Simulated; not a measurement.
# What goes wrong in a band-gap calculation: InSe (R3m)

How do typical input mistakes show in the output? The test case is InSe (R3m).

Method: DFT, r2SCAN, plane waves, PAW.

The database entry behind the starting cell differs from later determinations by our own check (c about 1.5 % long), so it need not match the best structure at ambient conditions.

In doubt: too few empty bands were carried (step 5), so the values of those runs are not to be relied on.

## (1) The structure

Symmetry: R3m, No. 160, trigonal system. Conventional cell: a = 4.000 Å, b = 4.000 Å, c = 25.320 Å, α = 90.00°, β = 90.00°, γ = 120.00°. Nearest to In lie 3 Se at 2.64 Å and 1 In at 2.82 Å. Nearest to In lie 3 Se at 2.63 Å and 1 In at 2.82 Å. Nearest to Se lie 3 In at 2.64 Å. Nearest to Se lie 3 In at 2.63 Å. Farther neighbours and most contacts between anions are not listed.

The cell and positions come from the Crystallography Open Database and are kept as given unless a step says otherwise. The default PAW set here is soft_2. Its files were made with PBE.

## (2) The sound run: r2SCAN bands

Levels along a band path, at the cheap level, show where the edges lie and whether the meshes to come will hold them.

input.yaml reads:

```yaml
crystal:
  lattice:
    - [2.0, 1.1547005384, 8.44]
    - [-2.0, 1.1547005384, 8.44]
    - [0.0, -2.3094010768, 8.44]
  atoms:
    - { symbol: In, position: [0.0, 0.0, 0.0] }
    - { symbol: In, position: [0.1114, 0.1114, 0.1114] }
    - { symbol: Se, position: [0.6165, 0.6165, 0.6165] }
    - { symbol: Se, position: [0.8281, 0.8281, 0.8281] }
kpoints:
  mp_grid: { grid: [6, 6, 6] }
  band_path:
    path:
      - [[0.0, 0.0, 0.0], [-0.5, -0.5, -0.5], [-0.5, -0.17914517, -0.82085483]]
      - [[-0.17914517, 0.17914517, -0.5], [0.0, 0.0, -0.5], [0.0, 0.0, 0.0], [0.0, 0.33957259, -0.33957259]]
      - [[-0.33957259, 0.0, -0.66042741], [-0.5, 0.0, -0.5], [0.0, 0.0, 0.0]]
    npoints: 10
hamiltonian:
  xc: r2scan
scf:
  occupations: { method: fermi_dirac, width: 0.02 }
  n_extra_bands: 5
output:
  eigenvalues: true
  write_density: true
  write_potential: true
  elf: true
  volumetric_format: npy
```

Command:

```sh
$ dft run input.yaml --threads 3 --pin off --max-ram 92160MiB --backend cuda --events-out ev --progress --plain --runs-dir out --devices 1 --max-vram 13GiB
```

Numbers of over 12 decimals in the logs are rounded to 6 here.

What it wrote:

```text
basis.fft_grid_basis auto: the FFT boxes are laid along the combinations [[1, -1, 0], [0, 1, 0], [0, -1, 1]] of the cell's own vectors, 4.000, 8.750 and 4.000 Å long. The dense box has 30×64×30 points. Along the cell's own vectors, as sized, it would have 64×64×64, 4.55 times as many. Of the 6 symmetry operations that the crystal satisfies within crystal.symmetry.tolerance (time reversal apart; of a slab, those that  [...]
scf.n_extra_bands = 5 over 29 filled bands (N_el = 58.0): the run solves 34 bands
GPUs: using 1 of 1 available (devices: 1).
Engine: dft, x86_64-unknown-linux-gnu
Pseudopotentials: kind: paw
Pseudopotential: In, paw, valence charge 13, recommended cutoff 500 eV (meta_gga), In.paw
Pseudopotential: Se, paw, valence charge 16, recommended cutoff 500 eV (meta_gga), Se.paw
Functional definition: r2SCAN
  parameter k0 = 0.174
  parameter k1 = 0.065
  parameter a1 = 4.9479
  exchange = r2scan_x(k0 = k0, k1 = k1, a1 = a1)
  correlation = r2scan_c
device memory: the entry about to start is reckoned to put 2.7 GiB on a device that reports 29.4 GiB free (of which the cap on the GPU budget leaves the run 13.0 GiB)
GPU FFT provider: cuFFT
GPU libraries: cuBLAS 13.8.2, cuFFT 12.4.0, cuSOLVER 12.3.4
Crystal: 4 atoms, lattice volume = 116.948 Å³
Basis set: ecut = 500 eV, 2965 PW (Γ), FFT grids on a1−a2, a2, −a2+a3, exchange–correlation on 120×256×120 points (64 copies of the dense FFT grid, shifted against one another)
Bands: 34, of which v1, the nominal top of the filled ones, is band 29 counted from 1 (28 counted from 0)
Symmetry: 6 space group operations
Space group: R3m (ITA 160), of the structure as read, at distance tolerance 4.9e-5 Å
k-points: 32 of 216 (time reversal used)
Non-local potential: In, projectors of the file, l = 0: 2, l = 1: 2, l = 2: 2, l = 3: 2
Non-local potential: Se, projectors of the file, l = 0: 2, l = 1: 2, l = 2: 3, l = 3: 1
PAW form: soft (Blöchl's): semilocal exchange-correlation on the pseudo side does not see the compensation charge
PAW frozen core: In, regenerated for the run's functional (the file was generated under x = pbe(κ = 0.804, μ = 0.219515), c = pbe(β = 0.066725))
PAW frozen core: Se, regenerated for the run's functional (the file was generated under x = pbe(κ = 0.804, μ = 0.219515), c = pbe(β = 0.066725))
PAW one-centre angular grid: In, 590 points (default); XC on 289 of its mesh's 2783 points in the sphere
PAW one-centre angular grid: Se, 590 points (default); XC on 160 Gauss nodes
Initial density: superposition of atomic densities (neutral atoms: chi_scale 0, normalization atom), corrected by the library's trained network
Initial wavefunctions: pseudopotential atomic-orbital guess
GPU buffer pool allocated for 57600 grid points (all kernels)
GPU transforms: local potential and band sums: pruned to the plane-wave sphere, on 30×64×30
Functional: x = r2scan, c = r2scan; τ floored in thin density (d = 2e-4 eV/Å³)
SCF iter   1: F=—  HF=-22182.573568 eV  |F-HF|=—  |Δ(HF+E_count)|=         —  Δρ=5.84e-3  dr2=3.03e-2  dr2_τ=1.59e-2  ethr=1.77e-3  ⟨swp⟩=7.1  Hψ=4961  notcnv=0
preconditioner: auto → Resta (q_TF=auto, 2.427 Å⁻¹)  ε∞=3.2  [insulator: Δε(μ)=0.846 eV  Ē_g=14.315 eV  σ=0.020 eV  W_gap=1.00  n_scr=30 (ndim 8)  ℏωp=21.2 eV  f_vac=0.086  D(μ)=0.00/eV (n_scr^D=0)  ε∞_Penn≈3.2]
SCF iter   2: F=—  HF=-22182.587753 eV  |F-HF|=—  |Δ(HF+E_count)|=   1.42e-2  Δρ=2.57e-3  dr2=5.53e-3  dr2_τ=2.02e-4  ethr=5.22e-5  ⟨swp⟩=3.1  Hψ=2275  notcnv=0
SCF iter   3: F=—  HF=-22182.587977 eV  |F-HF|=—  |Δ(HF+E_count)|=   2.25e-4  Δρ=6.32e-4  dr2=4.33e-4  dr2_τ=1.45e-5  ethr=9.53e-6  ⟨swp⟩=2.0  Hψ=1856  notcnv=0
SCF iter   4: F=—  HF=-22182.588137 eV  |F-HF|=—  |Δ(HF+E_count)|=   1.60e-4  Δρ=1.85e-4  dr2=4.38e-5  dr2_τ=1.53e-6  ethr=7.46e-7  ⟨swp⟩=2.0  Hψ=1978  notcnv=0
SCF iter   5: F=—  HF=-22182.588157 eV  |F-HF|=—  |Δ(HF+E_count)|=   2.01e-5  Δρ=5.26e-5  dr2=5.43e-6  dr2_τ=1.14e-7  ethr=7.54e-8  ⟨swp⟩=2.0  Hψ=1956  notcnv=0
SCF iter   6: F=—  HF=-22182.588158 eV  |F-HF|=—  |Δ(HF+E_count)|=   1.69e-6  Δρ=1.71e-5  dr2=7.04e-7  dr2_τ=1.49e-8  ethr=9.36e-9  ⟨swp⟩=2.0  Hψ=1312  notcnv=0
SCF iter   7: F=-22182.588159 eV  HF=-22182.588159 eV  |F-HF|=2.01e-8  |Δ(HF+E_count)|=   2.80e-7  Δρ=4.93e-6  dr2=3.80e-8  dr2_τ=3.11e-9  ethr=1.72e-10  ⟨swp⟩=4.1  Hψ=3272  notcnv=0
SCF 1 converged in 7 iterations: F = -22182.588159 eV  dr2 = 3.80e-8
[...]
device memory: the entry about to start is reckoned to put 2.3 GiB on a device that reports 33.5 GiB free (of which the cap on the GPU budget leaves the run 13.0 GiB)
NSCF: frozen V_eff on 73 k-points
SCF converged after 7 iterations
Free energy (F): -22182.588159 eV
Harris-Foulkes:  -22182.588159 eV  (|F-HF|=2.01e-8)
Internal energy: -22182.588159 eV  (E = F + TS)
E sigma→0 (E₀):  -22182.588159 eV
Fermi energy:    7.483713 eV
--- Per-component energies (eV) ---
  E_band       = -954.988851
  E_kinetic    = 723.359166
  E_local      = -7923.649321  (includes V_loc(G=0)·N_el)
  E_nonlocal   = -454.860343
  E_hartree    = 3656.146385
  E_xc         = -598.072547
  E_vxc        = -424.260801  (∫ρ·V_xc dr)
  E_paw        = -12219.708830  (= ΣΔE_a)
  E_vpaw       = -213.019458  (= ΣTr[D̂ρ^β])
  E_aug_tail   = -0.000403  (compensation charges beyond the density's cutoff)
  E_vtau       = 25.152276  (kinetic-family band-sum trace: ∫τ·v_τ [+ j·A + Jᵃ·Aᵃ] dr)
  E_ewald      = -5364.203816
  E_core_change = -1.598449  (= ΣΔE_core)
  E_smearing   = -0.000000  (= −TS)
  E_closure    = -0.000000  (closes the sum)
  Σ components = -22182.588159   (vs F -22182.588159, Δ=0.00e0)
--- Band table (eV; the first three rows and the last of 32) ---
  k-point 0: bands = [... 25 lower, 5.6815, 5.6815, 5.7746, 5.7746, 9.1061, 9.6370, 11.7993, 11.7993, ... 1 higher]
  k-point 1: bands = [... 25 lower, 5.1352, 5.3546, 5.4886, 5.9777, 9.5446, 10.1889, 11.2051, 12.0308, ... 1 higher]
  k-point 2: bands = [... 25 lower, 4.8392, 4.8743, 4.9640, 5.8225, 8.8927, 9.4367, 11.2040, 11.6920, ... 1 higher]
  k-point 31: bands = [... 25 lower, 5.6113, 5.8510, 5.8510, 7.0503, 7.9172, 9.6821, 11.7170, 11.7170, ... 1 higher]
```

Wall time 7.2 s (1 × NVIDIA H100 80GB HBM3 (shared by 6 runs) with 3 threads of AMD EPYC 7R13 (Zen 3), shared host); peak memory 1.1 GiB.

Numbers from this step:

```
filled bands         : 29
gap                  : 0.8669 eV
valence top at       : T
conduction bottom at : T
least direct gap     : 0.8669 eV
```

The gap is direct, at (-0.500, -0.500, -0.500).

## (3) Faulty input 1

input.yaml, the sections that differ from step 2:

```yaml
kpoints:
  mp_grid: { grid: [3, 3, 3] }
# crystal, hamiltonian, scf, output: as in step 2
```

What it wrote:

```text
[...]
GPUs: using 1 of 1 available (devices: 1).
[...]
GPU FFT provider: cuFFT
GPU libraries: cuBLAS 13.8.2, cuFFT 12.4.0, cuSOLVER 12.3.4
Crystal: 4 atoms, lattice volume = 116.948 Å³
Basis set: ecut = 500 eV, 2965 PW (Γ), FFT grids on a1−a2, a2, −a2+a3, exchange–correlation on 120×256×120 points (64 copies of the dense FFT grid, shifted against one another)
Bands: 34, of which v1, the nominal top of the filled ones, is band 29 counted from 1 (28 counted from 0)
[... 1 set-up line left out ...]
[...]
k-points: 6 of 27 (time reversal used)
[...]
GPU buffer pool allocated for 57600 grid points (all kernels)
[...]
SCF iter   1: F=—  HF=-22182.301270 eV  |F-HF|=—  |Δ(HF+E_count)|=         —  Δρ=6.66e-3  dr2=5.57e-2  dr2_τ=1.76e-2  ethr=1.77e-3  ⟨swp⟩=6.5  Hψ=881  notcnv=0
[...]
SCF iter   7: F=-22182.313948 eV  HF=-22182.313948 eV  |F-HF|=2.66e-8  |Δ(HF+E_count)|=   1.26e-7  Δρ=5.56e-6  dr2=4.95e-8  dr2_τ=1.67e-9  ethr=1.72e-10  ⟨swp⟩=8.0  Hψ=707  notcnv=0
SCF 1 converged in 7 iterations: F = -22182.313948 eV  dr2 = 4.95e-8
[...]
SCF converged after 7 iterations
Free energy (F): -22182.313948 eV
[...]
Internal energy: -22182.313948 eV  (E = F + TS)
E sigma→0 (E₀):  -22182.313948 eV
Fermi energy:    7.484883 eV
[...]
--- Band table (eV; the first three rows and the last of 6) ---
  k-point 0: bands = [... 25 lower, 5.7302, 5.7302, 5.8218, 5.8218, 9.1367, 9.6642, 11.8068, 11.8068, ... 1 higher]
  k-point 1: bands = [... 25 lower, 4.8835, 4.9054, 5.0059, 5.8468, 8.9012, 9.4598, 11.2176, 11.7112, ... 1 higher]
  k-point 2: bands = [... 25 lower, 4.6658, 4.7546, 5.1529, 6.1003, 8.9531, 9.2674, 11.2135, 11.5939, ... 1 higher]
  k-point 5: bands = [... 25 lower, 3.9752, 4.7794, 5.1233, 5.9085, 9.3243, 9.5626, 11.1173, 11.6726, ... 1 higher]
```

The job ended after 6.2 s (1 × NVIDIA H100 80GB HBM3 (shared by 6 runs) with 3 threads; peak memory 1.1 GiB).

It printed:

```
Fermi energy     : 7.485 eV
gap              : 1.766 eV
least direct gap : 1.766 eV
```

Question: What is wrong here?

The run ended normally, though the input holds a fault or crude settings.

The fault: gap read off a coarse mesh, no band path. The gap is then the least over a few points, which may miss the edges; the density is rough too. The gap by band count reads 1.77 eV against 0.87 eV.

## (4) Faulty input 2

input.yaml, the sections that differ from step 3:

```yaml
kpoints:
  mp_grid: { grid: [6, 6, 6] }
  band_path:
    path:
      - [0.0, 0.0, 0.0]
      - [-0.5, -0.5, -0.5]
      - [-0.5, -0.17914517, -0.82085483]
      - [-0.17914517, 0.17914517, -0.5]
      - [0.0, 0.0, -0.5]
      - [0.0, 0.33957259, -0.33957259]
      - [-0.33957259, 0.0, -0.66042741]
      - [-0.5, 0.0, -0.5]
    npoints: 1
scf:
  occupations: { method: fixed }
  n_extra_bands: 5
  max_iter: 2
output:
  eigenvalues: true
# crystal, hamiltonian: as in step 3
```

What it wrote:

```text
basis.fft_grid_basis auto: the FFT boxes are laid along the combinations [[1, 0, -1], [0, 1, -1], [0, 0, 1]] of the cell's own vectors, 4.000, 4.000 and 8.750 Å long. The dense box has 30×30×64 points. Along the cell's own vectors, as sized, it would have 64×64×64, 4.55 times as many. Of the 6 symmetry operations that the crystal satisfies within crystal.symmetry.tolerance (time reversal apart; of a slab, those that  [...]
scf.n_extra_bands = 5 over 29 filled bands (N_el = 58.0): the run solves 34 bands
GPUs: using 1 of 1 available (devices: 1).
[... 10 set-up lines left out ...]
device memory: the entry about to start is reckoned to put 2.7 GiB on a device that reports 45.0 GiB free (of which the cap on the GPU budget leaves the run 13.0 GiB)
GPU FFT provider: cuFFT
GPU libraries: cuBLAS 13.8.2, cuFFT 12.4.0, cuSOLVER 12.3.4
Crystal: 4 atoms, lattice volume = 116.948 Å³
Basis set: ecut = 500 eV, 2965 PW (Γ), FFT grids on a1−a3, a2−a3, a3, exchange–correlation on 120×120×256 points (64 copies of the dense FFT grid, shifted against one another)
Bands: 34, of which v1, the nominal top of the filled ones, is band 29 counted from 1 (28 counted from 0)
[... 2 set-up lines left out ...]
k-points: 32 of 216 (time reversal used)
[... 9 set-up lines left out ...]
GPU buffer pool allocated for 57600 grid points (all kernels)
GPU transforms: local potential and band sums: pruned to the plane-wave sphere, on 30×30×64
[... 1 set-up line left out ...]
SCF iter   1: F=—  HF=-22182.573572 eV  |F-HF|=—  |Δ(HF+E_count)|=         —  Δρ=5.84e-3  dr2=3.04e-2  dr2_τ=1.59e-2  ethr=1.77e-3  ⟨swp⟩=7.4  Hψ=10048  notcnv=0
preconditioner: auto → Resta (q_TF=auto, 2.427 Å⁻¹)  ε∞=3.2  [insulator: Δε(μ)=0.846 eV  Ē_g=14.315 eV  n_scr=30 (ndim 8)  ℏωp=21.2 eV  f_vac=0.086  ε∞_Penn≈3.2]
SCF iter   2: F=—  HF=-22182.587917 eV  |F-HF|=—  |Δ(HF+E_count)|=   1.43e-2  Δρ=2.57e-3  dr2=5.49e-3  dr2_τ=2.02e-4  ethr=5.23e-5  ⟨swp⟩=5.4  Hψ=6667  notcnv=0
Error: did not converge after 2 iterations: dr2 = 5.49e-3 (threshold 1.00e-7), under the density mixer `msr1`, which `scf.mixing.algorithm: auto` chose by the deck's other keys (type `scf.mixing.algorithm: msr1` to keep it); at k-index 31, counted from 0 in this SCF's own list of k-points, the highest band that the last eigensolve's fill by count filled, 7.038513 eV, and the lowest that it left empty, 7.904562 eV, la [...]
```

Run time: 9.9 s. Hardware: 1 × NVIDIA H100 80GB HBM3 (shared by 6 runs) with 3 threads; peak memory 0.92 GiB.

**Question.** What is wrong here?

The run stopped without converging, so none of its numbers is a property of the system.

The program's message: “Error: did not converge after 2 iterations: dr2 = 5.49e-3 (threshold 1.00e-7), under the density mixer `msr1`, which `scf.mixing.algorithm: auto` chose by the deck's other keys (type `scf.mixing.algor …”

The fault: too few SCF iterations. The loop ends before the density is self-consistent.

## (5) Faulty input 3

Changes to input.yaml since step 4:

```diff
@@ -26,5 +26,4 @@
 scf:
-  occupations: { method: fixed }
-  n_extra_bands: 5
-  max_iter: 2
+  occupations: { method: fermi_dirac, width: 1.5 }
+  n_extra_bands: 16
 output:
```

What it wrote:

```text
[...]
GPUs: using 1 of 1 available (devices: 1).
[...]
GPU FFT provider: cuFFT
GPU libraries: cuBLAS 13.8.2, cuFFT 12.4.0, cuSOLVER 12.3.4
Crystal: 4 atoms, lattice volume = 116.948 Å³
Basis set: ecut = 500 eV, 2965 PW (Γ), FFT grids on a1−a3, a2−a3, a3, exchange–correlation on 120×120×256 points (64 copies of the dense FFT grid, shifted against one another)
Bands: 45, of which v1, the nominal top of the filled ones, is band 29 counted from 1 (28 counted from 0)
[... 1 set-up line left out ...]
[...]
k-points: 32 of 216 (time reversal used)
[...]
GPU buffer pool allocated for 57600 grid points (all kernels)
[...]
SCF iter   1: F=—  HF=-22187.254794 eV  |F-HF|=—  |Δ(HF+E_count)|=         —  Δρ=1.08e-2  dr2=4.08e-1  dr2_τ=1.15e-2  ethr=1.77e-3  ⟨swp⟩=9.3  Hψ=7069  notcnv=0
[...]
SCF iter   7: F=-22187.205186 eV  HF=-22187.205186 eV  |F-HF|=6.09e-9  |Δ(HF+E_count)|=   3.30e-7  Δρ=5.78e-6  dr2=3.23e-8  dr2_τ=2.40e-9  ethr=1.72e-10  ⟨swp⟩=5.3  Hψ=5171  notcnv=0
WARN: the highest band holds 1.479e-3 of 2 at k-index 31, k = (-0.5000, -0.5000, -0.5000), over the threshold 1e-3 (by scf.eigensolver.empty_state_threshold) — raise scf.n_extra_bands (try 72 bands in all)
SCF 1 converged in 7 iterations: F = -22187.205186 eV  dr2 = 3.23e-8
[...]
NSCF: frozen V_eff on 8 k-points
SCF converged after 7 iterations
Free energy (F): -22187.205186 eV
[...]
Internal energy: -22175.029945 eV  (E = F + TS)
E sigma→0 (E₀):  -22181.117566 eV
Entropy (-TS):   -12.175240 eV (-3043.810 meV/atom)
Fermi energy:    7.501304 eV
[...]
--- Band table (eV; the first three rows and the last of 32) ---
  k-point 0: bands = [... 25 lower, 5.3780, 5.3780, 5.4844, 5.4844, 8.8948, 9.5279, 11.8237, 11.8237, ... 12 higher]
  k-point 1: bands = [... 25 lower, 4.8780, 5.0678, 5.2171, 5.8004, 9.3435, 10.1690, 11.1159, 11.9717, ... 12 higher]
  k-point 2: bands = [... 25 lower, 4.5724, 4.6330, 4.7215, 5.6863, 8.8909, 9.3008, 11.1449, 11.6159, ... 12 higher]
  k-point 31: bands = [... 25 lower, 5.3167, 5.5511, 5.5511, 6.8163, 7.7429, 9.5569, 11.7355, 11.7355, ... 12 higher]
```

Run time: 11 s. Hardware: 1 × NVIDIA H100 80GB HBM3 (shared by 6 runs) with 3 threads; peak memory 1.1 GiB; 4.2 s of CPU time.

It printed:

* Fermi energy: 7.501 eV
* gap: 0.9267 eV
* least direct gap: 0.9267 eV

Q: What is wrong here?

The run ended normally, though the input holds a fault or crude settings.

The fault: smearing of electronvolts. Such a width moves electrons across the gap and changes the density. The gap by band count reads 0.93 eV against 0.87 eV.

## (6) Faulty input 4

input.yaml reads:

```yaml
crystal:
  lattice:
    - [3.7794522, 2.1820677451, 15.949288284]
    - [-3.7794522, 2.1820677451, 15.949288284]
    - [0.0, -4.3641354902, 15.949288284]
  atoms:
    - { symbol: In, position: [0.0, 0.0, 0.0] }
    - { symbol: In, position: [0.1114, 0.1114, 0.1114] }
    - { symbol: Se, position: [0.6165, 0.6165, 0.6165] }
    - { symbol: Se, position: [0.8281, 0.8281, 0.8281] }
kpoints:
  mp_grid: { grid: [2, 2, 2] }
hamiltonian:
  xc: r2scan
scf:
  occupations: { method: fermi_dirac, width: 0.1 }
  n_extra_bands: 5
  max_iter: 50
output:
  eigenvalues: true
```

What it wrote:

```text
[...]
GPUs: using 1 of 1 available (devices: 1).
[...]
concurrent solve slots: 2 of 3 are kept, ahead of what memory takes: no pass of the eigensolver takes more rounds on 2
[...]
GPU FFT provider: cuFFT
GPU libraries: cuBLAS 13.8.2, cuFFT 12.4.0, cuSOLVER 12.3.4
Crystal: 4 atoms, lattice volume = 789.205 Å³
Basis set: ecut = 500 eV, 20021 PW (Γ), FFT grids on a1−a3, a2−a3, a3, exchange–correlation on 240×240×500 points (64 copies of the dense FFT grid, shifted against one another)
Bands: 34, of which v1, the nominal top of the filled ones, is band 29 counted from 1 (28 counted from 0)
[... 1 set-up line left out ...]
[...]
k-points: 4 of 8
[...]
GPU buffer pool allocated for 450000 grid points (all kernels)
[...]
SCF iter   1: F=—  HF=-22173.012055 eV  |F-HF|=—  |Δ(HF+E_count)|=         —  Δρ=1.02e-2  dr2=5.54e0  dr2_τ=3.32e-2  ethr=1.77e-3  ⟨swp⟩=6.2  Hψ=534  notcnv=0
[...]
SCF iter  16: F=-22171.314393 eV  HF=-22171.314393 eV  |F-HF|=4.27e-8  |Δ(HF+E_count)|=   2.77e-8  Δρ=1.00e-6  dr2=5.94e-8  dr2_τ=4.18e-10  ethr=4.17e-11  ⟨swp⟩=1.0  Hψ=382  notcnv=0
SCF 1 converged in 16 iterations: F = -22171.314393 eV  dr2 = 5.94e-8
[...]
SCF converged after 16 iterations
Free energy (F): -22171.314393 eV
[...]
Internal energy: -22170.759781 eV  (E = F + TS)
E sigma→0 (E₀):  -22171.037087 eV
Entropy (-TS):   -0.554612 eV (-138.653 meV/atom)
Fermi energy:    -2.741900 eV
[...]
--- Band table (eV) ---
  k-point 0: bands = [... 25 lower, -2.8685, -2.8677, -2.8677, -2.8677, -2.8414, -2.4182, -1.8791, -1.8791, ... 1 higher]
  k-point 1: bands = [... 25 lower, -2.9414, -2.9091, -2.9072, -2.9061, -2.8723, -2.2889, -2.0323, -1.8811, ... 1 higher]
  k-point 2: bands = [... 25 lower, -2.9455, -2.9136, -2.9040, -2.9015, -2.8760, -2.2880, -2.0307, -1.8815, ... 1 higher]
  k-point 3: bands = [... 25 lower, -2.8713, -2.8648, -2.8648, -2.8581, -2.8523, -2.4154, -1.8793, -1.8793, ... 1 higher]
```

Wall time 9.5 s (1 × NVIDIA H100 80GB HBM3 (shared by 6 runs) with 3 threads); peak memory 1.1 GiB; 4.5 s of CPU time.

It printed:

```
Fermi energy     : -2.742 eV
gap              : -0.01786 eV
least direct gap : 0.005810 eV
```

Q: What is the fault?

The run ended normally, though the input holds a fault or crude settings.

The fault: lattice typed in bohr. The numbers were read as ångström, so the cell is 1.89 times too long in every direction and the atoms are nearly free. The gap by band count reads -0.02 eV (the bands overlap) against 0.87 eV.

## (7) Results

* sound run: gap 0.87 eV
* gap read off a coarse mesh, no band path: converged, gap 1.77 eV
* too few SCF iterations: not converged
* smearing of electronvolts: converged, gap 0.93 eV
* lattice typed in bohr: converged, gap -0.02 eV

What this shows: 3 of the 4 faulty inputs ran to the end and printed a gap: a normal exit is no proof of a sound input, and warnings, forces and pressure in the log are worth a look.

[Paths, hosts, dates, memory and timing lines, banners, echoed tables and standing remarks are left out of the program output.]

[Logs are printed without paths, hosts, clocks, repeated set-up lines and the standing remarks that a program may print on its own settings, such as how far it seeks lower states.]

[Runs of the session that timed out or met a known fault of the program may be left out.]

[Cells called generated may have been cut or substituted from an entry of the Crystallography Open Database or the Materials Project.]

[Hosts, paths, dates, database ids (printed as entryN), source tags and the programs' standing remarks are cut or masked in the printed files.]
